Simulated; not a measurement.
# GaAs (F-43m): in-plane stress against strain, fitted and tested on a withheld row

System: GaAs (F-43m), 1 Ga and 1 As in the cell. From the study “GaAs (F-43m): modes against biaxial strain in the (111) plane”.

Method: DFT PBE, scalar-relativistic, plane waves, PAW; PAW set soft_1. Settings shared by all rows: cutoff 420 eV, 12×12×12 k-mesh. Only the zone centre was solved, so an instability at another wavevector cannot show here.

Stress is positive in compression; energies are extrapolated to zero smearing, and E0 is that at rest; the edges not held and the atoms are relaxed in each cell.

Results; the value marked ? is withheld:

```
strain (%)  in-plane stress (GPa)
        -4                   6.85
        -3                   4.94
        -2                   3.16
        -1                   1.51
         0                   0.00
         1                  -1.36
         2                      ?
         3                  -3.76
         4                  -4.79
```

**Question.** Fit the rows given and predict the in-plane stress at strain = 2 %.

**Law.** Hooke's law makes the stress proportional to the strain at first, and higher-order elasticity bends the line, so a cubic is fitted; stress is positive in compression. In symbols, σ = c0 + c1 x + c2 x² + c3 x³, x in %, with in-plane stress in GPa.

**Fit.** Least squares on 8 rows gives c0 = 0.0098055, c1 = -1.4413, c2 = 0.063963 and c3 = -8.7404e-4.

```
strain (%)  computed     fit  computed − fit
        -4      6.85   6.854          -0.004
        -3      4.94   4.933           0.007
        -2      3.16   3.155           0.005
        -1      1.51   1.516          -0.006
         0      0.00   0.010          -0.010
         1     -1.36  -1.368           0.008
         3     -3.76  -3.762           0.002
         4     -4.79  -4.788          -0.002
```

The slope at zero strain gives a biaxial modulus of −100 c1 = 144 GPa in the (111) plane.

**Prediction.** At strain = 2 % the law predicts -2.624 GPa. The computed value is -2.62 GPa, within one unit of its last digit of the prediction. The row lies between fitted rows, so this is an interpolation. The miss is of the size of the rounding of the printed values.

Wall times in the study that this comes from, which may hold more runs than are used here (PBE, GaAs, 2 atoms, k-mesh 12×12×12, cutoff 420 eV), all on 4 threads of Arm Neoverse V2, shared host:

| run | runs | wall time |
| --- | --- | --- |
| cell relaxation | 10 | 3.2 to 18 s each |
| DFPT phonons | 9 | 11 to 34 s each |

[Logs are printed without paths, hosts, clocks, repeated set-up lines and the standing remarks that a program may print on its own settings, such as how far it seeks lower states.]

[Hosts, paths, dates, database ids (printed as entryN), source tags and the programs' standing remarks are cut or masked in the printed files.]
